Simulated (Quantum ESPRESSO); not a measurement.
# MgO (Periclase): functionals and potentials for phonons

How much do the vibrations of MgO (Periclase) move from one level of theory to another?

Program: Quantum ESPRESSO 7.5. Level of theory: DFT LDA, scalar-relativistic, plane waves, PseudoDojo norm-conserving pseudopotentials. Results are calculated unless marked as measured.

Experimental background.

For MgO, rocksalt (polycrystalline end member, 300 K), “Disentangling orbital and spin exchange interactions for Co2+ on a rocksalt lattice” (2018, arxiv:1807.05012) gives, by powder X-ray diffraction: lattice constant a (cubic cell parameter) 4.2118 ± 0.0001 Å [room-temperature value].

For MgO, rocksalt (wedged single crystal slab, 295 K), “Infrared Optical Properties of Ferropericlase (Mg1-xFexO): Experiment and Theory” (2007, arxiv:0704.2267) gives, by infrared reflectance, oscillator fit: ε∞ (high-frequency dielectric constant) 2.95 ± 0.1; infrared mode (TO phonon at Gamma (T1u)) 396.5 cm⁻¹.

The database entry behind the starting cell differs from later determinations by our own check (about 0.1 % long), so it need not match the best structure at ambient conditions.

### Step 1. Set-up

It takes space group Fm-3m (No. 225, cubic). The conventional cell has a = 4.217 Å, b = 4.217 Å, c = 4.217 Å, α = 90.00°, β = 90.00°, γ = 90.00°. Nearest to Mg lie 6 O at 2.11 Å. Nearest to O lie 6 Mg at 2.11 Å. Farther neighbours and most contacts between anions are not listed.

### Step 2. A probe with smearing

Before anything dear is run, a loose run with smearing shows whether this is a metal and how far the cell is from rest.

File probe.in:

```
&control
   calculation = 'scf'
   prefix = 'x'
   outdir = './tmp'
   pseudo_dir = './pseudo'
   tprnfor = .true.
   tstress = .true.
   verbosity = 'high'
/
&system
   ibrav = 0
   nat = 2
   ntyp = 2
   ecutwfc = 84.0
   occupations = 'smearing'
   smearing = 'gaussian'
   degauss = 0.01
/
&electrons
   conv_thr = 1.0d-07
   mixing_beta = 0.7
   electron_maxstep = 100
/
ATOMIC_SPECIES
 Mg     24.3050  Mg.upf
 O      15.9990  O.upf
CELL_PARAMETERS angstrom
     0.000000000    2.108500000    2.108500000
     2.108500000    0.000000000    2.108500000
     2.108500000    2.108500000    0.000000000
ATOMIC_POSITIONS crystal
 Mg     0.000000000   0.000000000   0.000000000
 O      0.500000000   0.500000000   0.500000000
K_POINTS automatic
 8 8 8 0 0 0
```

Started as:

```bash
$ OMP_NUM_THREADS=1 mpirun -n 4 pw.x -nk 4 -in probe.in > probe.out
```

Output:

```text
[banners, grids, parts of the stress and lines that vanish by symmetry left out]
Program PWSCF v.7.5
     Message from routine setup:
     using ibrav=0 with symmetry is DISCOURAGED, use correct ibrav instead
[...]
kinetic-energy cutoff     =      84.0000  Ry
     charge density cutoff     =     336.0000  Ry
     scf convergence threshold =      1.0E-07
[...]
Exchange-correlation= SLA  PW   NOGX NOGC
                           (   1   4   0   0   0   0   0)
[...]
48 Sym. Ops., with inversion, found
[...]
(     0          1          0      )
                  (     0          0          1      )
[...]
( -0.0000000  1.0000000  0.0000000 )
                  ( -0.0000000  0.0000000  1.0000000 )
[...]
(     1          0         -1      )
                  (     0          0         -1      )
[...]
(  0.0000000 -1.0000000 -0.0000000 )
[...]
(    -1          1          0      )
                  (     0          1         -1      )
[...]
( -1.0000000  0.0000000 -0.0000000 )
                  ( -0.0000000  1.0000000 -0.0000000 )
[...]
number of k points=    29  Gaussian smearing, width (Ry)=  0.0100
[...]
End of self-consistent calculation
[...]
the Fermi energy is    10.1913 ev
!    total energy              =    -151.83405386 Ry
[...]
convergence has been achieved in   7 iterations
[...]
atom    1 type  1   force =    -0.00000000    0.00000000   -0.00000000
     atom    2 type  2   force =     0.00000000   -0.00000000    0.00000000
[...]
Total force =     0.000000     Total SCF correction =     0.000000
[...]
total   stress  (Ry/bohr**3)                   (kbar)     P=      -65.28
[...]
XML data file, charge density, pseudopotentials, collected wavefunctions

   JOB DONE.
```

Elapsed: 3 s, on 4 MPI ranks of Arm Neoverse V1, shared host.

This step gave:

| Item | Value |
| --- | --- |
| volume per atom | 9.374 Å³ |
| pressure | -6.528 GPa |
| gap on the k-mesh | 4.655 eV |

A gap of 4.7 eV opens on this mesh, so the crystal is taken as an insulator; the start stands at -6.5 GPa.

### Step 3. Relaxing the cell and atoms

The relaxation runs at a cutoff a fifth above that of the response, since stress converges more slowly with the basis than frequencies do. Forces and stress are brought to rest with tight thresholds.

File relax.in:

```
&control
   calculation = 'vc-relax'
   prefix = 'x'
   outdir = './tmp'
   pseudo_dir = './pseudo'
   tprnfor = .true.
   tstress = .true.
   forc_conv_thr = 2.0d-05
   etot_conv_thr = 1.0d-07
   nstep = 40
/
&system
   ibrav = 0
   nat = 2
   ntyp = 2
   ecutwfc = 101
   occupations = 'fixed'
   nbnd = 10
/
&electrons
   conv_thr = 1.0d-11
   mixing_beta = 0.7
   electron_maxstep = 100
/
&ions
/
&cell
   press_conv_thr = 0.2
/
ATOMIC_SPECIES
 Mg     24.3050  Mg.upf
 O      15.9990  O.upf
CELL_PARAMETERS angstrom
     0.000000000    2.108500000    2.108500000
     2.108500000    0.000000000    2.108500000
     2.108500000    2.108500000    0.000000000
ATOMIC_POSITIONS crystal
 Mg     0.000000000   0.000000000   0.000000000
 O      0.500000000   0.500000000   0.500000000
K_POINTS automatic
 8 8 8 0 0 0
```

Started as:

```bash
$ OMP_NUM_THREADS=1 mpirun -n 4 pw.x -nk 4 -in relax.in > relax.out
```

Output:

```text
[banners, grids, parts of the stress and lines that vanish by symmetry left out]
[banner, memory and clock lines left out]
Program PWSCF v.7.5

[...]
kinetic-energy cutoff     =     101.0000  Ry
     charge density cutoff     =     404.0000  Ry
     scf convergence threshold =      1.0E-11
[...]
energy convergence thresh.=      1.0E-07
     force convergence thresh. =      2.0E-05
     press convergence thresh. =      2.0E-01
     Exchange-correlation= SLA  PW   NOGX NOGC
                           (   1   4   0   0   0   0   0)
[...]
48 Sym. Ops., with inversion, found
[...]
number of k points=    29
[...]
End of self-consistent calculation
[...]
highest occupied, lowest unoccupied level (ev):     7.6475   12.3031
!    total energy              =    -151.83410092 Ry
[...]
convergence has been achieved in  12 iterations
[...]
atom    1 type  1   force =     0.00000000    0.00000000   -0.00000000
     atom    2 type  2   force =    -0.00000000   -0.00000000    0.00000000
     Total force =     0.000000     Total SCF correction =     0.000000
[...]
total   stress  (Ry/bohr**3)                   (kbar)     P=      -64.34
[...]
number of bfgs steps    =   0
[...]
CELL_PARAMETERS (angstrom)
[...]
ATOMIC_POSITIONS (crystal)
Mg               0.0000000000       -0.0000000000        0.0000000000
O                0.5000000000        0.5000000000        0.5000000000
[...]
New effective cutoffs (rho, wfc):  411.79  103.22
[...]
End of self-consistent calculation
[...]
highest occupied, lowest unoccupied level (ev):     8.0589   13.0428
!    total energy              =    -151.83519926 Ry
[...]
convergence has been achieved in   7 iterations
[...]
atom    1 type  1   force =     0.00000000   -0.00000000   -0.00000000
     atom    2 type  2   force =     0.00000000    0.00000000   -0.00000000
     Total force =     0.000000     Total SCF correction =     0.000000
[...]
total   stress  (Ry/bohr**3)                   (kbar)     P=      -12.91
[...]
number of bfgs steps    =   1
[...]
CELL_PARAMETERS (angstrom)
[...]
ATOMIC_POSITIONS (crystal)
Mg               0.0000000000       -0.0000000000        0.0000000000
O                0.5000000000        0.5000000000        0.5000000000
[...]
New effective cutoffs (rho, wfc):  414.03  103.78
[...]
End of self-consistent calculation
[...]
highest occupied, lowest unoccupied level (ev):     8.1622   13.2291
!    total energy              =    -151.83524010 Ry
[...]
convergence has been achieved in   7 iterations
[...]
atom    1 type  1   force =     0.00000000   -0.00000000    0.00000000
     atom    2 type  2   force =     0.00000000    0.00000000    0.00000000
     Total force =     0.000000     Total SCF correction =     0.000000
[...]
total   stress  (Ry/bohr**3)                   (kbar)     P=        0.86
[...]
number of bfgs steps    =   2
[...]
CELL_PARAMETERS (angstrom)
[...]
ATOMIC_POSITIONS (crystal)
[...]
New effective cutoffs (rho, wfc):  413.89  103.74
[...]
End of self-consistent calculation
[...]
highest occupied, lowest unoccupied level (ev):     8.1558   13.2174
!    total energy              =    -151.83524027 Ry
[...]
convergence has been achieved in   5 iterations
[...]
atom    1 type  1   force =     0.00000000   -0.00000000    0.00000000
     atom    2 type  2   force =    -0.00000000   -0.00000000    0.00000000
     Total force =     0.000000     Total SCF correction =     0.000000
[...]
total   stress  (Ry/bohr**3)                   (kbar)     P=       -0.01
[...]
number of bfgs steps    =   3
[...]
small trust_radius: resetting bfgs history
[...]
CELL_PARAMETERS (angstrom)
[...]
ATOMIC_POSITIONS (crystal)
[...]
New effective cutoffs (rho, wfc):  413.89  103.74
[...]
End of self-consistent calculation
[...]
highest occupied, lowest unoccupied level (ev):     8.1558   13.2176
!    total energy              =    -151.83524027 Ry
[...]
convergence has been achieved in   1 iterations
[...]
atom    1 type  1   force =     0.00000000   -0.00000000   -0.00000000
     atom    2 type  2   force =     0.00000000    0.00000000    0.00000000
     Total force =     0.000000     Total SCF correction =     0.000000
[...]
total   stress  (Ry/bohr**3)                   (kbar)     P=        0.00
[...]
bfgs converged in   5 scf cycles and   4 bfgs steps
[...]
End of BFGS Geometry Optimization
     Final enthalpy           =    -151.8352402744 Ry
     File ./tmp/x.bfgs deleted, as requested
[...]
CELL_PARAMETERS (angstrom)
[...]
ATOMIC_POSITIONS (crystal)
Mg               0.0000000000        0.0000000000       -0.0000000000
O                0.5000000000        0.5000000000        0.5000000000
[...]
Final scf calculation at the relaxed structure.
[...]
kinetic-energy cutoff     =     101.0000  Ry
     charge density cutoff     =     404.0000  Ry
     scf convergence threshold =      1.0E-13
[...]
press convergence thresh. =      2.0E-01
     Exchange-correlation= SLA  PW   NOGX NOGC
                           (   1   4   0   0   0   0   0)
[...]
48 Sym. Ops., with inversion, found
[...]
number of k points=    29
[...]
End of self-consistent calculation
[...]
highest occupied, lowest unoccupied level (ev):     8.1558   13.2176
!    total energy              =    -151.83523738 Ry
[...]
convergence has been achieved in  12 iterations
[...]
atom    1 type  1   force =    -0.00000000    0.00000000   -0.00000000
     atom    2 type  2   force =    -0.00000000   -0.00000000    0.00000000
     Total force =     0.000000     Total SCF correction =     0.000000
[...]
total   stress  (Ry/bohr**3)                   (kbar)     P=       -0.04
[...]
XML data file, charge density, pseudopotentials, collected wavefunctions
```

It took 16 s on 4 MPI ranks.

Relaxation path:

| step | energy less that of the first step (eV) | largest force (eV/Å) | pressure (GPa) | volume (Å³) |
| --- | --- | --- | --- | --- |
| 1 | 0.0000 | 0.0000 | -6.43 | 18.75 |
| 2 | -0.0149 | 0.0000 | -1.29 | 18.14 |
| 3 | -0.0155 | 0.0000 | 0.09 | 17.99 |
| 4 | -0.0155 | 0.0000 | 0.00 | 18.00 |
| 5 | -0.0155 | 0.0000 | 0.00 | 18.00 |
| 6 | -0.0155 | 0.0000 | 0.00 | 18.00 |

| conventional cell, symmetrised | before | after | change |
| --- | --- | --- | --- |
| a (Å) | 4.217 | 4.160 | -1.3 % |
| b (Å) | 4.217 | 4.160 | -1.3 % |
| c (Å) | 4.217 | 4.160 | -1.3 % |
| volume (Å³/atom) | 9.37 | 9.00 | -4.0 % |

The relaxed structure:

```cif
data_structure
_symmetry_space_group_name_H-M 'P 1'
_symmetry_Int_Tables_number 1
_cell_length_a 2.9418
_cell_length_b 2.9418
_cell_length_c 2.9418
_cell_angle_alpha 60.000
_cell_angle_beta 60.000
_cell_angle_gamma 60.000
_cell_volume 18.00
loop_
_atom_site_label
_atom_site_type_symbol
_atom_site_fract_x
_atom_site_fract_y
_atom_site_fract_z
_atom_site_occupancy
Mg1 Mg 0.00000 0.00000 0.00000 1
O2 O 0.50000 0.50000 0.50000 1
```

The last row of the table of steps is pw.x's closing run on a basis chosen anew for the final cell, so its energy can jump.

Numbers from this step:

| Quantity | Value |
| --- | --- |
| volume per atom | 9.001 Å³ |
| pressure | -0.004 GPa |
| gap on the k-mesh | 5.062 eV |

The volume changes by -4.0 % from the cell with which this run began.

### Step 4. Self-consistent run for the response

Perturbation theory inherits every error of the wavefunctions, so the threshold is set near the limit of the arithmetic. With a gap, occupations are fixed, which also allows the response to an electric field.

File scf.in:

```
&control
   calculation = 'scf'
   prefix = 'x'
   outdir = './tmp'
   pseudo_dir = './pseudo'
   tprnfor = .true.
   tstress = .true.
/
&system
   ibrav = 0
   nat = 2
   ntyp = 2
   ecutwfc = 84.0
   occupations = 'fixed'
   nbnd = 10
/
&electrons
   conv_thr = 1.0d-12
   mixing_beta = 0.7
   electron_maxstep = 100
/
ATOMIC_SPECIES
 Mg     24.3050  Mg.upf
 O      15.9990  O.upf
CELL_PARAMETERS angstrom
     0.000000000    2.080161141    2.080161141
     2.080161141    0.000000000    2.080161141
     2.080161141    2.080161141    0.000000000
ATOMIC_POSITIONS crystal
 Mg     0.000000000   0.000000000   0.000000000
 O      0.500000000   0.500000000   0.500000000
K_POINTS automatic
 8 8 8 0 0 0
```

Started as:

```bash
$ OMP_NUM_THREADS=1 mpirun -n 4 pw.x -nk 4 -in scf.in > scf.out
```

Output:

```text
[banners, grids, parts of the stress and lines that vanish by symmetry left out]
[banner, memory and clock lines left out]
Program PWSCF v.7.5

[...]
kinetic-energy cutoff     =      84.0000  Ry
     charge density cutoff     =     336.0000  Ry
     scf convergence threshold =      1.0E-12
[...]
Exchange-correlation= SLA  PW   NOGX NOGC
                           (   1   4   0   0   0   0   0)
[...]
48 Sym. Ops., with inversion, found
[...]
number of k points=    29
[...]
End of self-consistent calculation
[...]
highest occupied, lowest unoccupied level (ev):     8.1559   13.2176
!    total energy              =    -151.83519053 Ry
[...]
convergence has been achieved in  13 iterations
[...]
atom    1 type  1   force =    -0.00000000    0.00000000    0.00000000
     atom    2 type  2   force =     0.00000000   -0.00000000   -0.00000000
     Total force =     0.000000     Total SCF correction =     0.000000
[...]
total   stress  (Ry/bohr**3)                   (kbar)     P=       -0.65
[...]
XML data file, charge density, pseudopotentials, collected wavefunctions
```

The job ended after 4 s (4 MPI ranks; 16 s of CPU time).

Read from the output:

| Item | Value |
| --- | --- |
| pressure | -0.065 GPa |

The cell stands at -0.065 GPa, close enough for phonons.

[end of part 1 of 4]

[Host names and launcher messages were left out of these logs when they were recorded.]

[Logs are printed without paths, hosts, clocks, repeated set-up lines and the standing remarks that a program may print on its own settings, such as how far it seeks lower states.]

[Hosts, paths, dates, database ids (printed as entryN), source tags and the programs' standing remarks are cut or masked in the printed files.]
